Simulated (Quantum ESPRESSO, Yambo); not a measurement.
# TlCl (Fm-3m): changed settings of a GW run in Yambo, part 2 of 2

Aim: change inputs of a GW run on TlCl (Fm-3m) and see what moves.

Yambo 5.3.0; LDA and many-body steps on it, plane waves. Known limits of the many-body steps: not at the basis limit; exchange with frozen shells missing; no spin-orbit coupling.

So far. Step 2 (Base): The gap on the mesh goes from 2.18 eV to 3.93 eV, a correction of +1.75 eV.

### Step 4. Scissors in G

Level of this step: G0W0 on LDA, plane waves, norm-conserving pseudopotentials (Yambo).

Input file gw7.in:

```
HF_and_locXC
gw0
dyson
ppa
em1d
rim_cut
RandQpts= 1000000
RandGvec= 1 RL
EXXRLvcs= 54 Ry
VXCRLvcs= 216 Ry
Chimod= "HARTREE"
% BndsRnXp
 1 | 184 |
%
NGsBlkXp= 10.5 Ry
% LongDrXp
 1 | 1 | 1 |
%
% GbndRnge
 1 | 184 |
%
DysSolver= "n"
ExtendOut
PPAPntXp= 27.21138 eV
% QPkrange
 3 | 3 | 9 | 12 |
 1 | 1 | 9 | 12 |
%
% GfnQP_E
 1.0 | 1.0 | 1.0 |
%
```

Launch:

```sh
$ OMP_NUM_THREADS=1 mpirun -n 4 yambo -F gw7.in -J gw7,gw2_W -C gw7 > gw7.log
```

Log:

```text
 Yambo, version 5.3.0

 [02] CORE Variables Setup
 =========================

  [... cell, symmetries and grids as in the set-up ...]

  [02.05] Energies & Occupations
  ==============================

  [X] === General ===
  [X] Electronic Temperature                        :  0.000000  0.000000 [eV K]
  [X] Bosonic    Temperature                        :  0.000000  0.000000 [eV K]
  [X] Finite Temperature mode                       : no
  [X] El. density                                   :  0.29965E+24 [cm-3]
  [X] Fermi Level                                   :  3.521173 [eV]

  [X] === Gaps and Widths ===
  [X] Conduction Band Min                           :  2.175479 [eV]
  [X] Valence Band Max                              :  0.000000 [eV]
  [X] Filled Bands                                  :  10
  [X] Empty Bands                                   :    11   438
  [X] Direct Gap                                    :  2.175479 [eV]
  [X] Direct Gap localized at k                     :  3
  [X] Indirect Gap                                  :  2.175479 [eV]
  [X] Indirect Gap between kpts                     :  3  3
  [X] Last valence band width                       :  2.271194 [eV]
  [X] 1st conduction band width                     :  4.579423 [eV]

 [03] Transferred momenta grid and indexing
 ==========================================

 IBZ Q-points                                      :   8
 BZ  Q-points                                      :   64

 K/Q-points units:
 rlu = crystal or reduced units; cc = cartesian coordinates; iku = interal k-units

 Q [1]          [rlu]:  0.000000  0.000000  0.000000
 Q [2]          [rlu]:  0.27021E-17  0.27021E-17  0.25000
 Q [3]          [rlu]: -0.54041E-17 -0.54041E-17 -0.50000
[...]
[G+QP] Indirect Gap                               :  3.175479 [eV]
  [G+QP] Indirect Gap between kpts                  :  3  3
  [G+QP] Last valence band width                    :  2.271194 [eV]
  [G+QP] 1st conduction band width                  :  4.579423 [eV]

  [coarse-grid] Minimum Bare Gap        [ev]:  2.175479
  [coarse-grid] Minimum Gap Correction  [ev]:  1.000000

  Eqp @ K [1]
  -13.71629  -9.69364  -9.69364  -9.69364  -9.67796  -9.67796  -4.15746  -1.79384
  -1.793838 -1.793838  7.754902  7.754902  7.754902  9.711577  9.711577  9.711577
   10.46952  11.30478  11.78161  11.78161  19.12999  19.12999  19.12999  21.37029
  Eqp @ K [2]
[...]
Eqp @ K [3]
[...]
Eqp @ K [4]
[...]
Eqp @ K [5]
[...]
[... 2 further k-points ...]
  Eqp @ K [8]
[...]
-2.68063  -0.91230   5.21747   5.86900   5.86900  10.58215  10.58215  13.09307
   14.19561  14.50791  15.62164  16.18688  16.18688  17.91010  18.77554  18.77554

 [06] Dipoles
 ============

  [06.01] Setup: observables and procedures
  =========================================

 [07] Dynamic Dielectric Matrix (PPA)
 ====================================

   Sc/G bands                                       :    1  184
   Sc/G damping                                     :  0.100000 ev
   Sc bands terminator                              : no
   Sx RL components                                 :  3071

   QP @ state[ 1 ] K range                          :  1  1
   QP @ state[ 1 ] b range                          :   9  12
   QP @ state[ 2 ] K range                          :  3  3
   QP @ state[ 2 ] b range                          :   9  12
   GF energies kind                                 : Slater exchange(X)+Perdew & Wang(C)+ user defined corrections @E
   GF WF`s kind                                     : Slater exchange(X)+Perdew & Wang(C)
   Xs energies kind                                 : Slater exchange(X)+Perdew & Wang(C)
   Xs WF`s kind                                     : Slater exchange(X)+Perdew & Wang(C)

 [12] Game Over & Game summary
```

This step gave:

| Quantity | Value |
| --- | --- |
| G0W0 gap on the points computed | 4.009 eV |
| starting gap on the mesh | 2.175 eV |
| k of the valence top | 0, 0, -0.5 |
| k of the conduction bottom | 0, 0, -0.5 |
| least direct G0W0 gap on the computed points | 4.009 eV |
| Z at the valence top | 0.8024 |
| Z at the conduction bottom | 0.8486 |

The program's own table gives 4.160 eV, which is too large where the input levels are shifted: this version takes Σc at the unshifted level E₀, yet steps from the shifted one. The value above is the Newton step from E₀, E₀ + Z(Σc + Σx − Vxc), rebuilt from the printed columns.

### Step 5. More bands than the database holds

gw8.in, as its differences from gw7.in of step 4:

```diff
@@ -12,3 +12,3 @@
 % BndsRnXp
- 1 | 184 |
+ 1 | 1314 |
 %
@@ -19,3 +19,3 @@
 % GbndRnge
- 1 | 184 |
+ 1 | 1314 |
 %
@@ -28,4 +28 @@
 %
-% GfnQP_E
- 1.0 | 1.0 | 1.0 |
-%
```

Launch:

```sh
$ OMP_NUM_THREADS=1 mpirun -n 4 yambo -F gw8.in -J gw8 -C gw8 > gw8.log
```

Log:

```text
 Yambo, version 5.3.0

 [02] CORE Variables Setup
 =========================

  [... cell, symmetries and grids as in the set-up ...]

  [02.05] Energies & Occupations
  ==============================

  [X] === General ===
  [X] Electronic Temperature                        :  0.000000  0.000000 [eV K]
  [X] Bosonic    Temperature                        :  0.000000  0.000000 [eV K]
  [X] Finite Temperature mode                       : no
  [X] El. density                                   :  0.29965E+24 [cm-3]
  [X] Fermi Level                                   :  3.521173 [eV]

  [X] === Gaps and Widths ===
  [X] Conduction Band Min                           :  2.175479 [eV]
  [X] Valence Band Max                              :  0.000000 [eV]
  [X] Filled Bands                                  :  10
  [X] Empty Bands                                   :    11   438
  [X] Direct Gap                                    :  2.175479 [eV]
  [X] Direct Gap localized at k                     :  3
  [X] Indirect Gap                                  :  2.175479 [eV]
  [X] Indirect Gap between kpts                     :  3  3
  [X] Last valence band width                       :  2.271194 [eV]

[ERROR] STOP signal received while in[05.01] Setup: observables and procedures
[ERROR] Error in parallel wf distribution (Dipole ic)
```

The run stopped with an error.

The program's words: [ERROR] STOP signal received while in[05.01] Setup: observables and procedures [ERROR] Error in parallel wf distribution (Dipole ic)

The fault put into this input: more bands than the database holds.

### Step 6. Side by side

```
                           run   mesh  bands  screening cutoff (eV)  DFT gap (eV)  gap on the mesh (eV)  direct (eV)
                          base  4×4×4    184                  142.9         2.175                 3.927        3.927
fewer bands in the self-energy  4×4×4     14                  142.9         2.175                 3.169        3.169
                 scissors in G  4×4×4    184                  142.9         2.175                 4.009        4.009
```

### Step 7. Summary of results

* base: 3.927 eV
* fewer bands in the self-energy: 3.169 eV
* scissors in G: 4.009 eV
* known limits: not at the basis limit; exchange with frozen shells missing; no spin-orbit coupling

In words: Fewer bands in the self-energy: −0.758 eV against base (keys changed: GbndRnge). Scissors in G: +0.082 eV against base (keys changed: GfnQP_E). Bands and cutoff are finite, so the gap is not at the basis limit. The miss can reach some tenths of an eV and take either sign; the mesh is an error of its own. In the G0W0 runs levels were corrected at 2 k points alone, so a gap called «on the mesh» is the least over those, and an edge elsewhere would be missed. Where an edge is built on 6p states of lead, bismuth or thallium, scalar-relativistic gaps usually stand too wide, by a few tenths to over one eV. The norm-conserving file of at least one element keeps a d shell over frozen s and p shells of the same row. Exchange with those shells is missing from the self-energy, an error of 0.3 to 0.9 eV in cases checked, whose sign depends on which edge lies on those atoms. The many-body steps are scalar-relativistic: spin-orbit coupling is not in them.

[Paths, hosts, dates, memory and timing lines, banners, echoed tables and standing remarks are left out of the program output.]

[Logs are printed without paths, hosts, clocks, repeated set-up lines and the standing remarks that a program may print on its own settings, such as how far it seeks lower states.]

[Runs of the session that timed out or met a known fault of the program may be left out.]

[Hosts, paths, dates, database ids (printed as entryN), source tags and the programs' standing remarks are cut or masked in the printed files.]

[This study's Quantum ESPRESSO runs used version 7.5.]
